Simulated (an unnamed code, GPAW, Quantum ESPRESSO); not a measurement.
# CaS: valence-band photoemission, part 4 of 10

What would valence photoemission of CaS look like, and what sets its shape?

unnamed code, Quantum ESPRESSO 7.5 and GPAW 26.7.0; DFT, PBE, plane-wave PAW, default files, scalar-relativistic (the session's first sound run).

So far. Step 3 (With PBEsol): At this level the gap is 2.23 eV on the path. Step 4 (With LDA): At this level the gap is 2.14 eV on the path.

The database entry behind the starting cell differs from later determinations by our own check (0.1 to 0.3 % short, probably kX units), so it need not match the best structure at ambient conditions.

## (7) Quantum ESPRESSO: self-consistent run

This step: DFT, PBE, plane waves, ultrasoft GBRV pseudopotentials, scalar-relativistic (Quantum ESPRESSO 7.5).

The main run's cell is run in Quantum ESPRESSO, with other potentials, to see which digits hang on the program.

Contents of scf.in:

```
&control
  calculation = 'scf'
  prefix = 'pes'
  outdir = './tmp'
  pseudo_dir = './pp'
  tprnfor = .true.
  tstress = .true.
/
&system
  ibrav = 0
  nat = 2
  ntyp = 2
  ecutwfc = 40.0
  ecutrho = 200.0
  occupations = 'smearing'
  nbnd = 16
  smearing = 'fd'
  degauss = 0.00147
/
&electrons
  conv_thr = 1.2e-08
  mixing_beta = 0.5
  electron_maxstep = 120
/
ATOMIC_SPECIES
Ca 40.0780 ca_pbe_v1.uspp.F.UPF
S 32.0600 s_pbe_v1.4.uspp.F.UPF
CELL_PARAMETERS angstrom
 0.000000000 2.843000000 2.843000000
 2.843000000 0.000000000 2.843000000
 2.843000000 2.843000000 0.000000000
ATOMIC_POSITIONS crystal
Ca 0.000000000 0.000000000 0.000000000
S 0.500000000 0.500000000 0.500000000
K_POINTS automatic
8 8 8 0 0 0
```

Command:

```
$ OMP_NUM_THREADS=1 mpirun -n 4 pw.x -nk 4 -in scf.in > scf.out
```

Output:

```text
Program PWSCF v.7.5 starts

     This program is part of the open-source Quantum ESPRESSO suite
     for quantum simulation of materials; please cite
         "P. Giannozzi et al., J. Phys.:Condens. Matter 21 395502 (2009);
         "P. Giannozzi et al., J. Phys.:Condens. Matter 29 465901 (2017);
         "P. Giannozzi et al., J. Chem. Phys. 152 154105 (2020);
          URL
     in publications or presentations arising from this work. More details at

     Parallel version (MPI & OpenMP), running on       4 processor cores
     Number of MPI processes:                 4
     Threads/MPI process:                     1

     MPI processes distributed on     1 nodes
     67717 MiB available memory on the printing compute node when the environment starts

     Current dimensions of program PWSCF are:
     Max number of different atomic species (ntypx) = 10
     Max number of k-points (npk) =  40000
     Max angular momentum in pseudopotentials (lmaxx) =  4
     Message from routine setup:
     using ibrav=0 with symmetry is DISCOURAGED, use correct ibrav instead

     K-points division:     npool     =       4
     Subspace diagonalization in iterative solution of the eigenvalue problem:
     a serial algorithm will be used

     G-vector sticks info
     --------------------
     sticks:   dense  smooth     PW     G-vecs:    dense   smooth      PW
     Sum         805     649    199                14841    10657    1837

     Using Slab Decomposition

     bravais-lattice index     =            0
     lattice parameter (alat)  =       7.5979  a.u.
     unit-cell volume          =     310.1396 (a.u.)^3
     number of atoms/cell      =            2
     number of atomic types    =            2
     number of electrons       =        16.00
     number of Kohn-Sham states=           16
     kinetic-energy cutoff     =      40.0000  Ry
     charge density cutoff     =     200.0000  Ry
     scf convergence threshold =      1.2E-08
     mixing beta               =       0.5000
     number of iterations used =            8  plain     mixing
     Exchange-correlation=  SLA  PW   PBX  PBC
                           (   1   4   3   4   0   0   0)

     celldm(1)=   7.597850  celldm(2)=   0.000000  celldm(3)=   0.000000
     celldm(4)=   0.000000  celldm(5)=   0.000000  celldm(6)=   0.000000

     crystal axes: (cart. coord. in units of alat)
               a(1) = (   0.000000   0.707107   0.707107 )
               a(2) = (   0.707107   0.000000   0.707107 )
               a(3) = (   0.707107   0.707107   0.000000 )

     reciprocal axes: (cart. coord. in units 2 pi/alat)
               b(1) = ( -0.707107  0.707107  0.707107 )
               b(2) = (  0.707107 -0.707107  0.707107 )
               b(3) = (  0.707107  0.707107 -0.707107 )

     PseudoPot. # 1 for Ca read from file:
     ./pp/ca_pbe_v1.uspp.F.UPF
     Pseudo is Ultrasoft + core correction, Zval = 10.0
     Generated by new atomic code, or converted to UPF format
     Using radial grid of  845 points,  6 beta functions with:
                l(1) =   0
                l(2) =   0
                l(3) =   1
                l(4) =   1
                l(5) =   2
                l(6) =   2
     Q(r) pseudized with  8 coefficients,  rinner =    1.500   1.500   1.500
                                                       1.500   1.500

     PseudoPot. # 2 for S  read from file:
     ./pp/s_pbe_v1.4.uspp.F.UPF
     Pseudo is Ultrasoft + core correction, Zval =  6.0
     Generated by new atomic code, or converted to UPF format
     Using radial grid of  907 points,  6 beta functions with:
                l(1) =   0
                l(2) =   0
                l(3) =   1
                l(4) =   1
                l(5) =   2
                l(6) =   2
     Q(r) pseudized with  8 coefficients,  rinner =    1.300   1.300   1.300
                                                       1.300   1.300

     atomic species   valence    mass     pseudopotential
     Ca               10.00    40.07800     Ca( 1.00)
     S                 6.00    32.06000     S ( 1.00)

     48 Sym. Ops., with inversion, found

   Cartesian axes

     site n.     atom                  positions (alat units)
         1        Ca     tau(   1) = (   0.0000000   0.0000000   0.0000000  )
         2        S      tau(   2) = (   0.7071068   0.7071068   0.7071068  )

     number of k points=    29  Fermi-Dirac smearing, width (Ry)=  0.0015
                       cart. coord. in units 2pi/alat
        k(    1) = (   0.0000000   0.0000000   0.0000000), wk =   0.0039062
        k(    2) = (   0.0883883   0.0883883  -0.0883883), wk =   0.0312500
        k(    3) = (   0.1767767   0.1767767  -0.1767767), wk =   0.0312500
        k(    4) = (   0.2651650   0.2651650  -0.2651650), wk =   0.0312500
        k(    5) = (  -0.3535534  -0.3535534   0.3535534), wk =   0.0156250
        k(    6) = (   0.1767767   0.0000000   0.0000000), wk =   0.0234375
        k(    7) = (   0.2651650   0.0883883  -0.0883883), wk =   0.0937500
        k(    8) = (   0.3535534   0.1767767  -0.1767767), wk =   0.0937500
        k(    9) = (  -0.2651650  -0.4419417   0.4419417), wk =   0.0937500
        k(   10) = (  -0.1767767  -0.3535534   0.3535534), wk =   0.0937500
        k(   11) = (  -0.0883883  -0.2651650   0.2651650), wk =   0.0937500
        k(   12) = (   0.0000000  -0.1767767   0.1767767), wk =   0.0468750
        k(   13) = (   0.3535534   0.0000000   0.0000000), wk =   0.0234375
        k(   14) = (   0.4419417   0.0883883  -0.0883883), wk =   0.0937500
        k(   15) = (  -0.1767767  -0.5303301   0.5303301), wk =   0.0937500
        k(   16) = (  -0.0883883  -0.4419417   0.4419417), wk =   0.0937500
[...]
k(   22) = (   0.3535534   0.1767767   0.0000000), wk =   0.0937500
        k(   23) = (  -0.2651650  -0.4419417   0.6187184), wk =   0.1875000
        k(   24) = (  -0.1767767  -0.3535534   0.5303301), wk =   0.0937500
        k(   25) = (  -0.1767767  -0.5303301   0.7071068), wk =   0.0937500
        k(   26) = (  -0.0883883  -0.4419417   0.6187184), wk =   0.1875000
        k(   27) = (   0.0000000  -0.3535534   0.5303301), wk =   0.0937500
        k(   28) = (  -0.7071068   0.1767767  -0.0000000), wk =   0.0468750
        k(   29) = (  -0.7071068   0.3535534   0.0000000), wk =   0.0234375

     Dense  grid:    14841 G-vectors     FFT dimensions: (  36,  36,  36)

     Smooth grid:    10657 G-vectors     FFT dimensions: (  32,  32,  32)

[...]
ethr =  1.00E-02,  avg # of iterations =  4.3

     Threshold (ethr) on eigenvalues was too large:
     Diagonalizing with lowered threshold

     Davidson diagonalization with overlap
     ethr =  4.68E-04,  avg # of iterations =  1.6

     total energy              =     -99.32529209 Ry
     estimated scf accuracy    <       0.07321787 Ry

     iteration #  2     ecut=    40.00 Ry     beta= 0.50
     Davidson diagonalization with overlap
     ethr =  4.58E-04,  avg # of iterations =  2.7

     total energy              =     -99.34052803 Ry
     estimated scf accuracy    <       0.00575285 Ry

     iteration #  3     ecut=    40.00 Ry     beta= 0.50
     Davidson diagonalization with overlap
     ethr =  3.60E-05,  avg # of iterations =  4.1

     total energy              =     -99.34180826 Ry
     estimated scf accuracy    <       0.00114199 Ry

     iteration #  4     ecut=    40.00 Ry     beta= 0.50
     Davidson diagonalization with overlap
     ethr =  7.14E-06,  avg # of iterations =  3.3

     total energy              =     -99.34187836 Ry
     estimated scf accuracy    <       0.00003920 Ry

     iteration #  5     ecut=    40.00 Ry     beta= 0.50
     Davidson diagonalization with overlap
     ethr =  2.45E-07,  avg # of iterations =  3.3

     total energy              =     -99.34188669 Ry
     estimated scf accuracy    <       0.00000044 Ry

     iteration #  6     ecut=    40.00 Ry     beta= 0.50
     Davidson diagonalization with overlap
     ethr =  2.75E-09,  avg # of iterations =  3.8

     total energy              =     -99.34188729 Ry
     estimated scf accuracy    <       0.00000006 Ry

     iteration #  7     ecut=    40.00 Ry     beta= 0.50
     Davidson diagonalization with overlap
     ethr =  3.48E-10,  avg # of iterations =  2.0

     End of self-consistent calculation

          k = 0.0000 0.0000 0.0000 (  1363 PWs)   bands (ev):

   -33.1247 -14.1002 -14.1002 -14.1002  -5.2569   6.0776   6.0776   6.0776
    10.2439  10.2440  10.2440  10.2607  10.8374  10.8374  16.9417  19.1282

          k = 0.0884 0.0884-0.0884 (  1327 PWs)   bands (ev):

   -33.1230 -14.1257 -14.1021 -14.1021  -5.1486   5.4167   5.8519   5.8519
    10.2422  10.4730  10.4730  11.0291  11.2464  11.2464  17.0727  18.7566

          k = 0.1768 0.1768-0.1768 (  1332 PWs)   bands (ev):

   -33.1189 -14.1863 -14.1068 -14.1068  -4.8737   4.2501   5.4075   5.4075
    10.3687  11.0540  11.0540  12.2651  12.2651  12.3701  16.4508  17.4878

          k = 0.2652 0.2652-0.2652 (  1329 PWs)   bands (ev):

   -33.1148 -14.2454 -14.1115 -14.1115  -4.5745   3.3255   5.0494   5.0494
    10.8020  11.8275  11.8275  12.6887  13.4363  13.4363  15.9392  15.9392

          k =-0.3536-0.3536 0.3536 (  1350 PWs)   bands (ev):

   -33.1131 -14.2694 -14.1134 -14.1134  -4.4413   2.9759   4.9179   4.9179
    11.3018  12.1569  12.2892  12.2892  14.2520  14.2520  14.9039  14.9040

          k = 0.1768 0.0000 0.0000 (  1323 PWs)   bands (ev):

   -33.1225 -14.1242 -14.1074 -14.1074  -5.1200   5.1809   5.8769   5.8769
     9.8824  10.6928  10.8074  10.8074  10.9488  12.0644  17.2723  18.3840

          k = 0.2652 0.0884-0.0884 (  1334 PWs)   bands (ev):

   -33.1192 -14.1677 -14.1144 -14.1112  -4.9202   4.4061   5.4744   5.5775
     9.8411  11.0969  11.2306  11.6176  11.6255  13.2856  16.7389  17.4277

          k = 0.3536 0.1768-0.1768 (  1327 PWs)   bands (ev):

   -33.1151 -14.2230 -14.1191 -14.1180  -4.6505   3.6276   5.0032   5.2045
    10.2261  11.8117  11.9446  12.5212  12.5233  13.9513  15.6007  16.5756

          k =-0.2652-0.4419 0.4419 (  1329 PWs)   bands (ev):

[...]
k =-0.1768-0.3536 0.3536 (  1323 PWs)   bands (ev):

[...]
k =-0.0884-0.2652 0.2652 (  1337 PWs)   bands (ev):

[...]
k = 0.0000-0.1768 0.1768 (  1321 PWs)   bands (ev):

[...]
k = 0.3536 0.0000 0.0000 (  1331 PWs)   bands (ev):

[...]
k = 0.4419 0.0884-0.0884 (  1317 PWs)   bands (ev):

[...]
k =-0.1768-0.5303 0.5303 (  1318 PWs)   bands (ev):

[...]
k =-0.0884-0.4419 0.4419 (  1324 PWs)   bands (ev):

[...]
k = 0.0000-0.3536 0.3536 (  1320 PWs)   bands (ev):

[...]
k = 0.5303-0.0000 0.0000 (  1323 PWs)   bands (ev):

[...]
k =-0.0884-0.6187 0.6187 (  1321 PWs)   bands (ev):

[...]
k = 0.0000-0.5303 0.5303 (  1306 PWs)   bands (ev):

[...]
k =-0.7071 0.0000 0.0000 (  1298 PWs)   bands (ev):

[...]
k = 0.3536 0.1768 0.0000 (  1330 PWs)   bands (ev):

[...]
k =-0.2652-0.4419 0.6187 (  1324 PWs)   bands (ev):

[...]
k =-0.1768-0.3536 0.5303 (  1324 PWs)   bands (ev):

[...]
k =-0.1768-0.5303 0.7071 (  1330 PWs)   bands (ev):

[...]
k =-0.0884-0.4419 0.6187 (  1318 PWs)   bands (ev):

   -33.1100 -14.2100 -14.1735 -14.1432  -4.5194   3.9034   4.4204   4.8671
    10.1427  11.7843  12.3022  12.7141  12.7992  14.2734  15.6265  16.5929

          k = 0.0000-0.3536 0.5303 (  1330 PWs)   bands (ev):

   -33.1105 -14.2106 -14.1778 -14.1336  -4.5018   3.7887   4.3989   4.8496
    11.0318  11.1612  12.1527  12.5966  13.1441  14.7911  15.5031  16.0254

          k =-0.7071 0.1768-0.0000 (  1312 PWs)   bands (ev):

   -33.1095 -14.2133 -14.1604 -14.1546  -4.5714   3.9155   4.8710   4.8762
     9.2387  11.9119  12.4041  12.6825  12.8853  13.2186  16.1272  17.2366

          k =-0.7071 0.3536 0.0000 (  1316 PWs)   bands (ev):

   -33.1095 -14.1869 -14.1869 -14.1597  -4.5123   4.2907   4.2907   4.5242
    10.9090  10.9090  12.0872  12.5209  12.8896  15.4297  16.1816  16.3308

     the Fermi energy is     7.8104 ev

!    total energy              =     -99.34188731 Ry
     estimated scf accuracy    <          8.2E-09 Ry
     smearing contrib. (-TS)   =      -0.00000000 Ry
     internal energy E=F+TS    =     -99.34188731 Ry

     The total energy is F=E-TS. E is the sum of the following terms:
     one-electron contribution =     -27.57853961 Ry
     hartree contribution      =      18.91380227 Ry
     xc contribution           =     -20.47608901 Ry
     ewald contribution        =     -70.20106095 Ry

     convergence has been achieved in   7 iterations

     Forces acting on atoms (cartesian axes, Ry/au):

     atom    1 type  1   force =     0.00000000    0.00000000    0.00000000
     atom    2 type  2   force =     0.00000000   -0.00000000   -0.00000000

     Total force =     0.000000     Total SCF correction =     0.000000

     Computing stress (Cartesian axis) and pressure

          total   stress  (Ry/bohr**3)                   (kbar)     P=        7.28
   0.00004951  -0.00000000  -0.00000000            7.28       -0.00       -0.00
  -0.00000000   0.00004951  -0.00000000           -0.00        7.28       -0.00
  -0.00000000  -0.00000000   0.00004951           -0.00       -0.00        7.28

     XML data file, charge density, pseudopotentials, collected wavefunctions

     Called by init_run:

     Called by electrons:

     Called by c_bands:

     Called by *egterg:

     Called by h_psi:

     General routines

     Parallel routines

=------------------------------------------------------------------------------=
   JOB DONE.
=------------------------------------------------------------------------------=
```

This step gave:

- free energy: -1351.6152 eV
- Fermi energy: 7.810 eV
- pressure: 0.728 GPa
- gap on the k-mesh: 2.355 eV

At this level the gap is 2.35 eV on the k-mesh of the self-consistent run, which can miss the band edges.

(Continued in part 5 of 10.)

[Logs are printed without paths, hosts, clocks, repeated set-up lines and the standing remarks that a program may print on its own settings, such as how far it seeks lower states.]

[Hosts, paths, dates, database ids (printed as entryN), source tags and the programs' standing remarks are cut or masked in the printed files.]

[Maps of the electrostatic potential energy from the unnamed code leave out the sawtooth potential of an applied field or a dipole correction, so their vacuum need not be flat; work functions include it.]

[Peak lists hold at most the 14 tallest peaks of each spectrum; further lines can be left out.]
